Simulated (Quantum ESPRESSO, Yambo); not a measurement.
# TlBr (Pm-3m): Bethe-Salpeter spectra with Yambo, part 2 of 2

Wanted: excitons and ε₂ of TlBr (Pm-3m).

Quantum ESPRESSO 7.5 and Yambo 5.3.0; PBE and many-body steps on it, plane waves. Known limits of the many-body steps: not at the basis limit; no spin-orbit coupling; coarse k mesh; bindings not settled in the k mesh.

So far. Step 16 (Triplet (no exchange term)): The lowest triplet lies at 3.242 eV; without spin-orbit coupling triplets are dark, so no spectrum is read. Step 17 (Empty states on the mesh, 10×10×10 mesh, 33 bands): On this mesh the gap is 1.864 eV.

## 19. k mesh (10×10×10)

This step: Bethe-Salpeter equation on PBE with a scissors shift, plane waves, norm-conserving pseudopotentials.

Contents of bse12.in:

```
optics
bss
bse
em1s
dipoles
rim_cut
RandQpts= 1000000
RandGvec= 1 RL
Chimod= "HARTREE"
BSKmod= "SEX"
BSEmod= "resonant"
BSSmod= "d"
BSENGexx= 20 Ry
BSENGBlk= 4 Ry
% BSEQptR
 1 | 1 |
%
% BSEBands
 18 | 21 |
%
% BEnRange
 0 | 6 | eV
%
% BDmRange
 0.1 | 0.1 | eV
%
BEnSteps= 121
% BLongDir
 1 | 0 | 0 |
%
% BndsRnXs
 10 | 33 |
%
NGsBlkXs= 4 Ry
% LongDrXs
 1 | 1 | 1 |
%
% KfnQP_E
 1.583 | 1.0 | 1.0 |
%
WRbsWF
FFTGvecs= 34 Ry
```

Started as:

```
> OMP_NUM_THREADS=1 mpirun -n 4 yambo -F bse12.in -J bse12 -C bse12 > bse12.log
```

This step gave:

| Item | Value |
| --- | --- |
| transitions in the window | 4000 |
| direct gap of the transition levels | 3.447 eV |
| lowest state | 3.284 eV |
| first strong exciton (over a fiftieth of the strongest listed) | 3.284 eV |
| binding of the lowest state below the direct gap | 0.1634 eV |
| Coulomb term of one mesh cell | 0.1846 eV |

The binding is 0.88 times the screened Coulomb term of one mesh cell (0.18 eV), so it is not shown settled.

The lowest state lies at 3.284 eV, 0.163 eV under the direct gap.

The window of bands is narrower than in the first exciton run, so this row is not like for like with it.

The program warns that the window of bands cuts a degenerate level, which breaks the symmetry of states and spectrum.

## 20. Triplet (no exchange term)

bse13.in, as its differences from bse12.in of step 19:

```diff
@@ -12,3 +12,3 @@
 BSSmod= "d"
-BSENGexx= 20 Ry
+BSENGexx= 1 RL
 BSENGBlk= 4 Ry
```

Started as:

```
> OMP_NUM_THREADS=1 mpirun -n 4 yambo -F bse13.in -J bse13,bse12_W -C bse13 > bse13.log
```

The lowest triplet lies at 3.281 eV; without spin-orbit coupling triplets are dark, so no spectrum is read.

The program warns that the window of bands cuts a degenerate level, which breaks the symmetry of states and spectrum.

## 21. Spectrum in a wider window

Contents of bse14.in:

```
optics
bss
bse
em1s
dipoles
rim_cut
RandQpts= 1000000
RandGvec= 1 RL
Chimod= "HARTREE"
BSKmod= "SEX"
BSEmod= "resonant"
BSSmod= "h"
BSENGexx= 20 Ry
BSENGBlk= 4 Ry
% BSEQptR
 1 | 1 |
%
% BSEBands
 16 | 24 |
%
% BEnRange
 0 | 8 | eV
%
% BDmRange
 0.1 | 0.1 | eV
%
BEnSteps= 161
% BLongDir
 1 | 0 | 0 |
%
% BndsRnXs
 10 | 33 |
%
NGsBlkXs= 4 Ry
% LongDrXs
 1 | 1 | 1 |
%
% KfnQP_E
 1.583 | 1.0 | 1.0 |
%
BSHayTrs= -0.02
FFTGvecs= 34 Ry
```

Started as:

```
> OMP_NUM_THREADS=1 mpirun -n 4 yambo -F bse14.in -J bse14,bse12_W -C bse14 > bse14.log
```

This step gave:

```yaml
transitions_in_the_window: 20000
direct_gap_of_the_transition_levels: 3.447 eV
```

The program warns that the window of bands cuts a degenerate level, which breaks the symmetry of states and spectrum.

## 22. The runs together

```
                       run      mesh  transitions  broadening (eV)  direct gap (eV)  lowest state (eV)  binding (eV)  mesh cell's term (eV)  tallest peak (eV)  height
                  excitons     4×4×4         1152              0.1            3.447              3.120         0.327                  0.395               5.15    37.6
triplet (no exchange term)     4×4×4         1152              0.1            3.447              3.098         0.349                  0.395                  -       -
            k mesh (6×6×6)     6×6×6         3240              0.1            3.447              3.189         0.258                  0.301               4.75    19.6
triplet (no exchange term)     6×6×6         3240              0.1            3.447              3.181         0.267                  0.301                  -       -
            k mesh (8×8×8)     8×8×8         3072              0.1            3.447              3.247         0.201                  0.230               5.35    15.7
triplet (no exchange term)     8×8×8         3072              0.1            3.447              3.242         0.205                  0.230                  -       -
         k mesh (10×10×10)  10×10×10         4000              0.1            3.447              3.284         0.163                  0.185               5.05    14.2
triplet (no exchange term)  10×10×10         4000              0.1            3.447              3.281         0.166                  0.185                  -       -
spectrum in a wider window  10×10×10        20000              0.1            3.447                  -             -                      -               5.05    16.6
```

## 23. Summary of results

```json
{"excitons": "lowest state 3.120 eV (not settled in the k mesh)", "triplet (no exchange term)": "lowest state 3.281 eV (not settled in the k mesh)", "k mesh (6×6×6)": "lowest state 3.189 eV (not settled in the k mesh)", "k mesh (8×8×8)": "lowest state 3.247 eV (not settled in the k mesh)", "k mesh (10×10×10)": "lowest state 3.284 eV (not settled in the k mesh)", "spectrum in a wider window": "tallest peak 5.0 eV"}
```

On the 4×4×4 mesh the lowest exciton lies at 3.120 eV, 0.327 eV below the direct gap; one cell of the mesh carries a screened Coulomb term of 0.40 eV, so this binding is not shown settled. Triplet (no exchange term), against «excitons (4×4×4)»: the lowest state moves by −0.022 eV (keys changed: BSENGexx). Triplets are dark. k mesh (6×6×6), against «excitons (4×4×4)»: the lowest state moves by +0.069 eV (keys changed: BSEBands, the mesh and the band window). Triplet (no exchange term), against «k mesh (6×6×6)»: the lowest state moves by −0.008 eV (keys changed: BSENGexx). Triplets are dark. k mesh (8×8×8), against «k mesh (6×6×6)»: the lowest state moves by +0.057 eV (keys changed: BSEBands, the mesh and the band window). Triplet (no exchange term), against «k mesh (8×8×8)»: the lowest state stays within 0.01 eV (keys changed: BSENGexx). Triplets are dark. k mesh (10×10×10), against «k mesh (8×8×8)»: the lowest state moves by +0.038 eV (keys changed: BSEBands, the mesh and the band window). Triplet (no exchange term), against «k mesh (10×10×10)»: the lowest state stays within 0.01 eV (keys changed: BSENGexx). Triplets are dark. Spectrum in a wider window, against «k mesh (10×10×10)»: the tallest peak stays (keys changed: BSEBands, BSSmod, BSHayTrs, BEnRange, BEnSteps and the band window). A rigid shift treats all transitions alike. In the G0W0 table the openings from the upper filled bands to the empty bands at the same k run from +1.58 to +2.35 eV (median +2.02), where the shift is +1.58 eV, so peaks stand off by such differences. Lines within a few meV of each other can be one level split by numerical noise, or distinct levels. Screening is static and electronic alone, and only transitions inside the band window count. The 4×4×4 mesh is coarse for this cell, which bears on the long-range parts of exchange and screening. Where an edge is built on 6p states of lead, bismuth or thallium, scalar-relativistic gaps usually stand too wide, by a few tenths to over one eV. The many-body steps are scalar-relativistic: spin-orbit coupling is not in them.

[Paths, hosts, dates, memory and timing lines, banners, echoed tables and standing remarks are left out of the program output.]

[Logs are printed without paths, hosts, clocks, repeated set-up lines and the standing remarks that a program may print on its own settings, such as how far it seeks lower states.]

[Runs of the session that timed out or met a known fault of the program may be left out.]

[Hosts, paths, dates, database ids (printed as entryN), source tags and the programs' standing remarks are cut or masked in the printed files.]
